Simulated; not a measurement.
# The vacancy V_O in SnO2 (P4_2/mnm) at charge 0, part 2 of 2

One charge state (0) of a vacancy in SnO2 (P4_2/mnm), run in a cell of 72 host atoms with 1 O taken out.

Plane-wave PAW DFT, r2SCAN; relaxation and single points of a defect supercell.

So far: The structure; Relaxation, r2SCAN.

### Step 3. Single point on the relaxed structure

Level of this step: plane-wave PAW DFT, r2SCAN; single point of a neutral defect supercell on the structure relaxed with r2SCAN; PAW set soft_1.

The relaxed structure is kept and the sampling changed to a 2×2×2 shifted mesh. This run also reports how far each state near the gap is spread.

The sampling is now a 2×2×2 shifted mesh.

Contents of q0.point/input.yaml:

```yaml
crystal:
  checkpoint: "../q0.relax.run"
  host: checkpoint
basis:
  ecutwfc: 500
  xc_grid: 2
hamiltonian:
  xc: r2scan
  pseudopotentials: { kind: paw, paw: { folder: soft_1 } }
kpoints:
  mp_grid: { grid: [2, 2, 2], shift: [0.5, 0.5, 0.5] }
scf:
  occupations: { method: fermi_dirac, width: 0.01 }
  max_iter: 60
output:
  forces: true
  eigenvalues: true
  charged_corrections:
    epsilon: [4.6, 4.6, 4.91]
    static_epsilon: [13.48, 13.48, 10.42]
    defect_position: [0.402971, 0.597029, 0.5]
  eigenstates: { localisation: true }
  populations: true
  band_densities: [{ bands: [v1, v1] }, { bands: [c1, c1] }]
  write_density: true
  write_potential: true
  volumetric_format: npy
checkpoint:
  read: "../q0.relax.run"
  write: "../q0.point.run"
  compress: false
  write_wavefunctions: false
  write_every: 100000
```

Started as:

```console
$ dft run input.yaml --threads 4 --pin off --max-ram 15073MiB --backend cpu --events-out ev --progress --plain --runs-dir out
```

Numbers of over 12 decimals in the logs are rounded to 6 here.

What it wrote:

```text
[...]
crystal.checkpoint: the structure is that of <dir>, a `relax` run, at its step 4: its result, under r2scan at a charge of 0 e; 71 atoms read, 0 with a starting moment; crystal.structure_sha256 for this input is
[...]
Crystal: 71 atoms, lattice volume = 869.415 Å³
Basis set: ecut = 500 eV, 22119 PW (Γ), exchange–correlation on 144×144×144 points (8 copies of the dense FFT grid, shifted against one another)
Bands: 380, of which v1, the nominal top of the filled ones, is band 309 counted from 1 (308 counted from 0)
Symmetry: 1 space group operations
[...]
k-points: 4 of 8 (time reversal used)
[...]
Stability of the state it starts from, as read at its close in the unpolarized treatment: not read negative (Ritz values of 1 − χ₀K, real part plus size of imaginary part, from 0.99 to 1.2, by its mixing steps under no symmetry)
[...]
SCF iter   6: F=-171660.268197 eV  HF=-171660.268197 eV  |F-HF|=1.22e-9  |Δ(HF+E_count)|=   2.26e-8  Δρ=1.39e-6  dr2=1.26e-8  dr2_τ=1.06e-9  ethr=1.62e-11  ⟨swp⟩=9.5  Hψ=9041  notcnv=0
SCF 1 converged in 6 iterations: F = -171660.268197 eV  dr2 = 1.26e-8
[...]
SCF converged after 6 iterations
Free energy (F): -171660.268197 eV
[...]
Internal energy: -171660.268197 eV  (E = F + TS)
E sigma→0 (E₀):  -171660.268197 eV
Fermi energy:    10.945893 eV
[...]
--- Forces (eV/Å), atoms counted from 1 ---
  atom   1  Sn    -0.00496898    -0.00601343    -0.01758135
  atom   2  Sn    -0.00007412     0.00105489    -0.00136417
  [... 9 atoms left out ...]
  atom  12  O     -0.00022352     0.02316297     0.00358697
  [... 5 atoms left out ...]
  atom  18  O     -0.01865780    -0.01357242    -0.01226484
  [... 6 atoms left out ...]
  atom  25  Sn    -0.02134831     0.01644856     0.00005750
  [... 2 atoms left out ...]
  atom  28  O      0.01105640    -0.01158513     0.00715975
  atom  29  O     -0.01013071     0.00538586    -0.00278946
  [... 4 atoms left out ...]
  atom  34  O     -0.00042863     0.00945404     0.00473032
  atom  35  O      0.00965257    -0.00928771    -0.00815488
  [... 8 atoms left out ...]
  atom  44  O      0.00980281    -0.01074117    -0.00166745
  [... 16 atoms left out ...]
  atom  61  Sn     0.01628493    -0.00149917    -0.00165752
  [... 5 atoms left out ...]
  atom  67  Sn    -0.00043184    -0.01794757     0.00083319
  [... 4 atoms left out ...]
  max |Σ_I F_I| component: 7.94e-4 eV/Å
--- Band table (eV) ---
[...]
[... further k-points left out ...]
--- Löwdin populations: 71 sites ---
  site symbol       q [e]
     0     Sn     12.1484
     1     Sn     12.1468
  [... 9 atoms left out ...]
    11      O      6.8575
  [... 5 atoms left out ...]
    17      O      6.8574
  [... 6 atoms left out ...]
    24     Sn     12.4011
  [... 2 atoms left out ...]
    27      O      6.8537
    28      O      6.8535
  [... 4 atoms left out ...]
    33      O      6.8535
    34      O      6.8537
  [... 8 atoms left out ...]
    43      O      6.8543
  [... 16 atoms left out ...]
    60     Sn     12.4390
  [... 5 atoms left out ...]
    66     Sn     12.4384
  [... 4 atoms left out ...]
  spilling = 0.005043 (of n_electrons = 618.000000)
--- Band densities, each state counted as filled ---
  window                                       electrons  max residual (eV)  cut levels
  bands: [v1, v1]                               2.000000             3.1e-9           0
  bands: [c1, c1]                               2.000000             1.6e-4           0
```

Elapsed: 2.7 min, on 4 threads of Arm Neoverse V2, shared host; peak memory 7.1 GiB; 10 min of CPU time.

Reading the cycles: dr2 is the Hartree energy of the density residual (eV), the measure of convergence; HF is the Harris–Foulkes estimate of the energy, which meets the free energy F at convergence.

Under r2SCAN at a 2×2×2 shifted mesh the largest force component on this structure is 0.02 eV/Å.

From eigenstates.tsv, first k-point; energies on the run's zero. The participation number counts the atoms that a state is spread over, of 71; bands count from 0.

| spin | band | energy (eV) | occupation | participation | largest share on | share |
| --- | --- | --- | --- | --- | --- | --- |
| both | 303 | 8.247 | 2.00 | 36.7 | O50 | 0.05 |
| both | 304 | 8.320 | 2.00 | 30.9 | O51 | 0.06 |
| both | 305 | 8.335 | 2.00 | 38.4 | O50 | 0.04 |
| both | 306 | 8.358 | 2.00 | 38.5 | O45 | 0.04 |
| both | 307 | 8.660 | 2.00 | 46.2 | O39 | 0.03 |
| both | 308 | 10.035 | 2.00 | 13.9 | Sn61 | 0.14 |
| both | 309 | 11.965 | 0.00 | 63.7 | Sn61 | 0.03 |
| both | 310 | 12.473 | 0.00 | 14.5 | Sn25 | 0.22 |
| both | 311 | 12.730 | 0.00 | 15.0 | Sn67 | 0.16 |
| both | 312 | 13.533 | 0.00 | 61.0 | Sn37 | 0.03 |
| both | 313 | 13.680 | 0.00 | 57.2 | Sn2 | 0.05 |

Under r2SCAN at the first k-point of a 2×2×2 shifted mesh, the highest filled state is spread over 14 of 71 atoms, and the lowest empty one, 1.93 eV above it, is spread over 64 of 71 atoms.

Löwdin populations of the atoms near the centre, and their excess over far atoms of the same element, which can also hold differences between inequivalent host sites (the log counts sites from 0):

| atom | distance from the centre (Å) | electrons | excess |
| --- | --- | --- | --- |
| Sn67 | 2.01 | 12.438 | 0.289 |
| Sn61 | 2.01 | 12.439 | 0.290 |
| Sn25 | 2.02 | 12.401 | 0.252 |
| O44 | 2.62 | 6.854 | -0.009 |
| O34 | 2.88 | 6.853 | -0.010 |
| O29 | 2.89 | 6.853 | -0.010 |
| O35 | 2.89 | 6.854 | -0.009 |
| O28 | 2.89 | 6.854 | -0.009 |

Smooth density of the highest filled band in the ab plane at fractional z = 0.500, through the centre, with atoms of Sn and O within 0.45 Å of it.

Ten steps, logarithmic in the rise over the least value, from '_' (0.00 Å⁻³) to '@' (0.32 Å⁻³), each cell a mean:
```
______________________________________________________
__..::..______________________....____________________
__..::..______________________::::____________________
________________..______________..____________________
__________..::::::::::..______________________________
__________..------====--::..__________________________
__________::--::--++++++==--::..______________________
__________::--==++******++==--..______________________
__________::--++**######**++==::..____________......__
__________..--==****######**++--..____________::::::..
____________::--++**######**++--__________________..__
____________..::--++******++--....____________________
______________..::--==++++--::****--__________________
____..::..______....::--::..**@@@@==::..______________
__........________________..++##%%##++--::..__________
____________________________....++**++==::..__________
______________________________..--====::......________
________________________________::::::......__________
__________________________________..........__________
______________________________________________________
____________________::::________________________....__
____________________::::______________________..::::..
____________________..::..____________________......__
______________________________________________________
```
Columns run along a (9.5 Å), rows up along b (9.5 Å). Atoms in or near the plane, at fractional coordinates: Sn at (0.25, 0.25), O at (0.10, 0.40), O at (0.40, 0.10), Sn at (0.25, 0.75), O at (0.10, 0.90), Sn at (0.75, 0.25), O at (0.60, 0.40), O at (0.90, 0.10), Sn at (0.75, 0.75), O at (0.60, 0.90), O at (0.90, 0.60).

Smooth density of the lowest empty band in the ab plane at fractional z = 0.500, through the centre, with atoms of Sn and O within 0.45 Å of it.

Ten even steps from '0' (-0.24 × 1e-2 Å⁻³) to '9' (4.41 × 1e-2 Å⁻³), each cell a mean:
```
001100000000000111000000000
015410000000001463000000000
025300010000001332000100000
001001111100000000011111000
000011112210000000110111000
000111001321000001100011000
000111101432100001100011000
000012224532110000111110000
000011234433211000011101220
000000122333321100000001541
000000011223332100000001320
000000001122321000000000000
001100000011110111000000000
026300000000001783000000000
025300000000001496100000000
011101111100000122111111000
000011001100000001110111000
000110000110000001100011000
000111001100000001100011000
000011111000000001111110000
000011110012100000111101220
000000000146300000000002651
000000000022100000000001330
000000000000000000000000000
```
Columns run along a (9.5 Å), rows up along b (9.5 Å). Atoms in or near the plane, at fractional coordinates: Sn at (0.25, 0.25), O at (0.10, 0.40), O at (0.40, 0.10), Sn at (0.25, 0.75), O at (0.10, 0.90), Sn at (0.75, 0.25), O at (0.60, 0.40), O at (0.90, 0.10), Sn at (0.75, 0.75), O at (0.60, 0.90), O at (0.90, 0.60).

Electrostatic potential energy in the ab plane at fractional z = 0.500, through the centre, with atoms of Sn and O within 0.45 Å of it. With pseudopotentials it is smooth inside the atoms' cores, unlike the true potential.

Ten even steps from '_' (-28 eV) to '@' (16 eV), each cell a mean:
```
%%##++++%%@@@@@@@@@@@@@@%%%%%%**==##@@@@@@@@@@@@@@@@%%
%%--____==@@@@@@@@@@@@@@@@@@**____..##@@@@@@@@@@@@@@@@
%%--____--%%%%%%%%@@@@@@@@@@**______**%%%%%%%%@@@@@@@@
@@##----****==--++##%%@@@@@@@@++--++**==----**%%@@@@@@
@@@@@@%%++::--==::==%%@@@@@@@@@@@@##----++--::**%%@@@@
@@@@@@%%----@@@@++::##@@@@@@@@@@%%**::##@@%%::++%%@@@@
@@@@@@%%==::%%@@==--##@@@@@@@@@@%%**::++%%**::**%%@@@@
@@@@@@%%**--::::::**%%@@@@@@@@@@@@%%++::::::==####%%@@
@@@@@@@@%%##****##%%@@@@@@@@@@@@@@%%%%##**####::__..##
@@@@@@@@@@@@%%%%@@@@@@@@@@@@@@@@@@@@@@@@@@@@##..____==
%%@@@@@@@@@@@@@@@@@@@@@@@@%%%%@@@@@@@@@@@@@@@@==..::##
%%%%@@@@@@@@@@@@@@@@@@@@%%%%%%%%@@@@@@@@@@@@@@@@%%%%%%
%%##++++@@@@@@@@@@@@@@@@%%%%%%**==##@@@@@@@@@@@@@@@@%%
%%::____==@@@@@@@@@@@@@@@@@@**____..##@@@@@@@@@@@@@@@@
%%::____--%%%%%%%%@@@@@@@@@@**______**%%%%%%%%@@@@@@@@
@@##----**++----++##%%@@@@@@@@++--++**==--==**%%@@@@@@
@@@@@@%%++::====::++%%@@@@@@@@@@%%##----++--::**%%@@@@
@@@@@@##--==@@@@==--##@@@@@@@@@@%%**::##@@%%::++%%@@@@
@@@@@@##----%%%%----##@@@@@@@@@@%%**::++@@**::**%%@@@@
@@@@@@%%**::::::::**####@@@@@@@@@@%%==::::::==####%%@@
@@@@@@@@%%##****##++..__==@@@@@@@@%%%%******##::__..##
@@@@@@@@@@@@%%@@@@--____..%%@@@@@@@@@@@@%%@@##..____==
%%%%@@@@@@@@@@@@@@##::..==%%%%@@@@@@@@@@@@@@@@==..::**
%%%%@@@@@@@@@@@@@@@@%%%%%%%%%%%%@@@@@@@@@@@@@@@@%%%%%%
```
Columns run along a (9.5 Å; values clipped at the 3rd and 97th percentile), rows up along b (9.5 Å). Atoms in or near the plane, at fractional coordinates: Sn at (0.25, 0.25), O at (0.10, 0.40), O at (0.40, 0.10), Sn at (0.25, 0.75), O at (0.10, 0.90), Sn at (0.75, 0.25), O at (0.60, 0.40), O at (0.90, 0.10), Sn at (0.75, 0.75), O at (0.60, 0.90), O at (0.90, 0.60).

From the caveats of place-levels on the r2SCAN run of this state at a 2×2×2 shifted mesh, each cut to its opening words:

- charge 0: its displacements don't fall off away from the defect: farther atoms stand 0.011 Å off the host's places

### Step 4. Results

| Property | Result |
| --- | --- |
| charge | 0 |
| total moment | none, the run has no spin polarisation |
| energy gained in the first finished relaxation of this state as set up | 1.69 eV, from the randomly displaced start |
| largest displacement from the ideal sites | 0.06 Å |
| atoms nearest to the centre | Sn 2.01, Sn 2.01, Sn 2.02, O 2.62, O 2.88, O 2.89, O 2.89, O 2.89, O 2.90, O 2.91, O 2.91, O 2.91 Å |
| highest filled state at the first k-point | spread over 14 of 71 atoms |
| lowest empty state at the first k-point | 1.93 eV above it, spread over 64 of 71 atoms |

What this shows: At charge 0 the cell relaxes by 1.69 eV from its start (a figure that depends in part on that start) in its first finished relaxation; after the last one (r2SCAN) atoms stand up to 0.06 Å from the ideal sites; at the first k-point the highest filled state is spread over 14 of 71 atoms and the lowest empty one lies 1.93 eV above it. place-levels (r2SCAN) holds charge 0 at 0 μB, and puts (+1/0) at 1.55 eV and (0/−1) at 1.82 eV (with band filling) above the valence top, with a gap of 1.80 eV. The energy fell by 1.693 eV from the randomly displaced start; against the sites as typed, Sn61 ends farthest off, by 0.06 Å, once the mean shift is taken out. Keep in mind: r2SCAN makes the gap too small and tends to spread out bound carriers; spin–orbit coupling, which can matter with heavy atoms, is left out.

[Logs are printed without paths, hosts, clocks, repeated set-up lines and the standing remarks that a program may print on its own settings, such as how far it seeks lower states.]

[Hosts, paths, dates, database ids (printed as entryN), source tags and the programs' standing remarks are cut or masked in the printed files.]

[A defect's name tells the site on which it was built; relaxed atoms can leave that site.]

[For some hosts the program warned that the k-mesh of the response run may be too coarse for force constants and the static dielectric constant; such warnings are not shown here.]
